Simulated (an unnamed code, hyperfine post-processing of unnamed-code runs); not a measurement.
# Hyperfine shifts in Li2CoP2O7 from spin-polarised DFT, part 2 of 2

How far does Co shift the 7Li, 31P and 17O resonances of Li2CoP2O7 at 330 K?

DFT, PBEsol+U, plane-wave PAW, default files, collinear spin, scalar-relativistic.

So far. Step 2 (Saturated spin state): Spin density in the ac plane at fractional y = 0.000, with atoms of Co and O within 0.2 Å of it.

## (3) Spin flips

Above the ordering point the moments are not free: their couplings set the Weiss constant, which scales every shift. Reversing one ion measures these couplings, and shows at once how much of each shift that ion sends.

input.yaml reads:

```yaml
crystal:
  lattice:
    - [7.6860290268, 0.0, 0.0]
    - [0.0, 7.6860290268, 0.0]
    - [0.0, 0.0, 5.0376090242]
  atoms:
    - { symbol: Co, position: [0.0, 0.0, 0.0], spin: -2.5 }
    - { symbol: Co, position: [0.5, 0.5, 0.0], spin: 2.5 }
    - { symbol: P, position: [0.8489019599, 0.3674241633, 0.0923045768] }
    - { symbol: P, position: [0.6325758367, 0.8489019599, 0.9076954232] }
    - { symbol: P, position: [0.3674241633, 0.1510980401, 0.9076954232] }
    - { symbol: P, position: [0.1510980401, 0.6325758367, 0.0923045768] }
    - { symbol: O, position: [0.897808745, 0.1908689913, 0.210641324] }
    - { symbol: O, position: [0.8091310087, 0.897808745, 0.789358676] }
    - { symbol: O, position: [0.6902381062, 0.4392297968, 0.2534287813] }
    - { symbol: O, position: [0.5607702032, 0.6902381062, 0.7465712187] }
    - { symbol: O, position: [0.4392297968, 0.3097618938, 0.7465712187] }
    - { symbol: O, position: [0.3097618938, 0.5607702032, 0.2534287813] }
    - { symbol: O, position: [0.1908689913, 0.102191255, 0.789358676] }
    - { symbol: O, position: [0.102191255, 0.8091310087, 0.210641324] }
    - { symbol: O, position: [0.818766836, 0.3756941414, 0.7980268901] }
    - { symbol: O, position: [0.6243058586, 0.818766836, 0.2019731099] }
    - { symbol: O, position: [0.3756941414, 0.181233164, 0.2019731099] }
    - { symbol: O, position: [0.181233164, 0.6243058586, 0.7980268901] }
    - { symbol: O, position: [0.5, 0.0, 0.8145471123] }
    - { symbol: O, position: [0.0, 0.5, 0.1854528877] }
    - { symbol: Li, position: [0.7350690299, 0.6694392095, 0.4543250715] }
    - { symbol: Li, position: [0.6694392095, 0.2649309701, 0.5456749285] }
    - { symbol: Li, position: [0.3305607905, 0.7350690299, 0.5456749285] }
    - { symbol: Li, position: [0.2649309701, 0.3305607905, 0.4543250715] }
magnetization:
  spin_polarized: true
kpoints:
  mp_grid: { grid: [3, 3, 5] }
scf:
  lower_state_search: "off"
  occupations: { method: fermi_dirac, width: 0.02 }
hamiltonian:
  xc: pbesol
  hubbard: [{ species: Co, l: d, u_eff: 3.3 }]
output:
  efg:
    contact_densities: true
    quadrupole_moments_barn: { Co: 0.42, O: -0.02558, Li: -0.0401 }
  forces: false
```

Started as:

```console
$ dft run input.yaml --threads 4 --pin off --max-ram 16384MiB --backend cpu --events-out ev --progress --plain --runs-dir out
```

The log of the run:

```text
[a pick of lines, long numbers rounded; other set-up, energy and force rows are left out]
[...]
atom   1  Co V_zz =    +4.145645   η = 0.0000   by run symmetry: allowed   C_q = +42.1013 MHz
[...]
atom   2  Co V_zz =    -2.132300   η = 0.0000   by run symmetry: allowed   C_q = -21.6547 MHz
[...]
atom   3  P  V_zz =    +5.533836   η = 0.5764   by run symmetry: allowed
[...]
atom   4  P  V_zz =    +5.533836   η = 0.5764   by run symmetry: allowed
[...]
atom   5  P  V_zz =    +5.533836   η = 0.5764   by run symmetry: allowed
[...]
atom   6  P  V_zz =    +5.533836   η = 0.5764   by run symmetry: allowed
[...]
atom   7  O  V_zz =    +8.513525   η = 0.4141   by run symmetry: allowed   C_q = -5.2658 MHz
[...]
atom   8  O  V_zz =    +8.513525   η = 0.4141   by run symmetry: allowed   C_q = -5.2658 MHz
[...]
atom   9  O  V_zz =    +7.832789   η = 0.5477   by run symmetry: allowed   C_q = -4.8447 MHz
[...]
atom  14  O  V_zz =    +8.513525   η = 0.4141   by run symmetry: allowed   C_q = -5.2658 MHz
[...]
atom  15  O  V_zz =    +7.670703   η = 0.0633   by run symmetry: allowed   C_q = -4.7445 MHz
[...]
atom  16  O  V_zz =    +7.670703   η = 0.0633   by run symmetry: allowed   C_q = -4.7445 MHz
[...]
atom  17  O  V_zz =    +7.670703   η = 0.0633   by run symmetry: allowed   C_q = -4.7445 MHz
[...]
atom  18  O  V_zz =    +7.670703   η = 0.0633   by run symmetry: allowed   C_q = -4.7445 MHz
[...]
atom  19  O  V_zz =   +13.718039   η = 0.2087   by run symmetry: allowed   C_q = -8.4849 MHz
[...]
atom  20  O  V_zz =   +13.718039   η = 0.2087   by run symmetry: allowed   C_q = -8.4849 MHz
[...]
atom  21  Li V_zz =    +0.125573   η = 0.6086   by run symmetry: allowed   C_q = -0.1218 MHz
[...]
atom  22  Li V_zz =    +0.125573   η = 0.6086   by run symmetry: allowed   C_q = -0.1218 MHz
[...]
atom  23  Li V_zz =    +0.125573   η = 0.6086   by run symmetry: allowed   C_q = -0.1218 MHz
[...]
atom  24  Li V_zz =    +0.125573   η = 0.6086   by run symmetry: allowed   C_q = -0.1218 MHz
[...]
Occupation matrices written to <dir>
```

The job ended after 31 s (4 threads of AMD EPYC 7R43, shared host; peak memory 1.3 GiB).

The parallel state has -21821.4346 eV at zero smearing. Each flip reverses one ion with all its periodic images. It gives an energy and, by half the change of the contact field, the share of that set of ions in each shift at 330 K (ppm; atoms of one site can get unlike shares):

| atom reversed | energy (eV) | change (meV) | Li | P | O(1) | O(2) | O(3) | O(4) |
| --- | --- | --- | --- | --- | --- | --- | --- | --- |
| Co1 | -21821.4456 | -11.0 | 8.5 | 2190 | 10000 | 596 | 85 | 715 |
| Co2 | -21821.4456 | -11.0 | 35 | 467 | 325 | 8330 | 1130 | 915 |

In mean-field theory Θ = ΔE (S + 1) / (6 S k_B), as a plain mean over the flips, not weighted by how often each ion occurs: Θ = -36 K. Couplings between an ion and its own images are missing, and in this cell images lie no farther than 1.2 times the shortest distance between magnetic ions, so couplings that may matter are lost and this Θ is not relied on. Θ = 0 is used for the shifts.

## (4) The ladder of functionals

Spin transfer to the ligands hangs on how far the functional delocalises the open shell, so other levels show how much the fields depend on it.

Contact fields (T) with all moments parallel; times on 4 threads of AMD EPYC 7R43, shared host. Each level takes the cutoff that its files ask for.

| level | moment (μB) | time | Li | P | O(1) | O(2) | O(3) | O(4) |
| --- | --- | --- | --- | --- | --- | --- | --- | --- |
| PBEsol +U Co 3.3 eV | 6.00 | 40 s | 0.0128 | 0.785 | 3.05 | 2.63 | 0.357 | 0.480 |
| LDA +U Co 3 eV | 6.00 | 48 s | 0.0106 | 0.686 | 3.07 | 2.63 | 0.327 | 0.478 |
| r2SCAN +U Co 1 eV | 6.00 | 78 s | 0.00384 | 0.719 | 3.74 | 3.21 | 0.433 | 0.469 |

## (5) Scaling to the paramagnet

The shift is δ = B · g μB (S + 1) / (3 k_B (T − Θ)) with g = 2; at 330 K and Θ = 0 K one tesla gives 3392 ppm. The anisotropy is a sum over point dipoles on the Co ions, scaled alike; on atoms bound to Co, spin in their own p shell adds an anisotropy that this leaves out.

| site | nucleus | δ_iso (ppm) | with the calculated Θ | reduced anisotropy (ppm) | asymmetry |
| --- | --- | --- | --- | --- | --- |
| Li | 7Li | 44 | 39 | -594 | 0.31 |
| P | 31P | 2660 | 2400 | 933 | 0.36 |
| O(1) | 17O | 10300 | 9340 | 2370 | 0.13 |
| O(2) | 17O | 8930 | 8060 | 2230 | 0.12 |
| O(3) | 17O | 1210 | 1090 | 821 | 0.33 |
| O(4) | 17O | 1630 | 1470 | -348 | 0.01 |

The reduced anisotropy is δ_zz − δ_iso, with zz the principal value farthest from δ_iso. The Weiss constant adds its own doubt: exchange couplings from semilocal functionals with a U can miss even their sign, and a Θ lower by 100 K would lower every shift by 23 %.

7Li MAS at 11.7 T (193.6 MHz), 60 kHz, 330 K; contact and dipolar shift alone, no orbital or quadrupolar part; lines under 1.5 % of the strongest are left out. NMR lines, with heights relative to the strongest:

| position (ppm) | label | intensity |
| --- | --- | --- |
| -576.2 | Li -2 | 10 |
| -266.3 | Li -1 | 22 |
| 43.6 | Li centre | 100 |
| 353.5 | Li +1 | 38 |
| 663.4 | Li +2 | 3.5 |

31P MAS at 11.7 T (201.8 MHz), 60 kHz, 330 K; contact and dipolar shift alone, no orbital or quadrupolar part; lines under 1.5 % of the strongest are left out. Lines of the NMR spectrum (strongest = 100):

| position (ppm) | label | intensity |
| --- | --- | --- |
| 1769.7 | P -3 | 4.4 |
| 2067.0 | P -2 | 24 |
| 2364.2 | P -1 | 100 |
| 2661.5 | P centre | 74 |
| 2958.7 | P +1 | 40 |
| 3256.0 | P +2 | 38 |
| 3553.3 | P +3 | 11 |
| 3850.5 | P +4 | 3.1 |

## (6) What came out

- spin of Co: 1.50
- Weiss constant, mean field (rough, not used): -36 K
- 7Li contact shift at 330 K, Θ = 0 K: 44 ppm
- 31P contact shift at 330 K, Θ = 0 K: 2660 ppm
- 17O contact shift at 330 K, Θ = 0 K: 10300, 8930, 1210, 1630 ppm

In words: At 330 K the Co moments shift 7Li on Li by 44 ppm, 31P on P by 2660 ppm, 17O on O(1) by 10300 ppm, 17O on O(2) by 8930 ppm, 17O on O(3) by 1210 ppm and 17O on O(4) by 1630 ppm, scaled with a pure Curie law. No measured Weiss constant is at hand, and the one from single flips is too rough to scale with, so the shifts are given for a pure Curie law; each 30 K of Θ would move them by about 9 %. The calculated Θ of -36 K would multiply them by 0.90. Over the levels shown that keep the moment, the field at Li runs from 0.00384 T (r2SCAN +U Co 1 eV) to 0.0128 T (PBEsol +U Co 3.3 eV). 1 further run of this session (trial settings, or flips that did not finish) is not shown. All this holds only well above the ordering temperature and the strongest exchange, neither of which is computed. The orbital (chemical) shift and the pseudocontact shift from g anisotropy are not included. The moment is taken as spin only; Co in this state can carry an orbital part, which raises the real effective moment. For anions bound to the magnetic ion the point-dipole anisotropy lacks the spin in their own p orbitals, and their lines are broad and relax fast. On O(3) total and valence fields differ by over a quarter of the total (by up to 0.42 times the total); that core part hangs on the functional and on the program's treatment of the cores, and where it exceeds the total neither size nor sign of the shift is settled. The dipole sum is for a spherical crystallite; bulk susceptibility, which broadens real lines, and quadrupolar couplings are left out.

[Logs are printed without paths, hosts, clocks, repeated set-up lines and the standing remarks that a program may print on its own settings, such as how far it seeks lower states.]

[Hosts, paths, dates, database ids (printed as entryN), source tags and the programs' standing remarks are cut or masked in the printed files.]
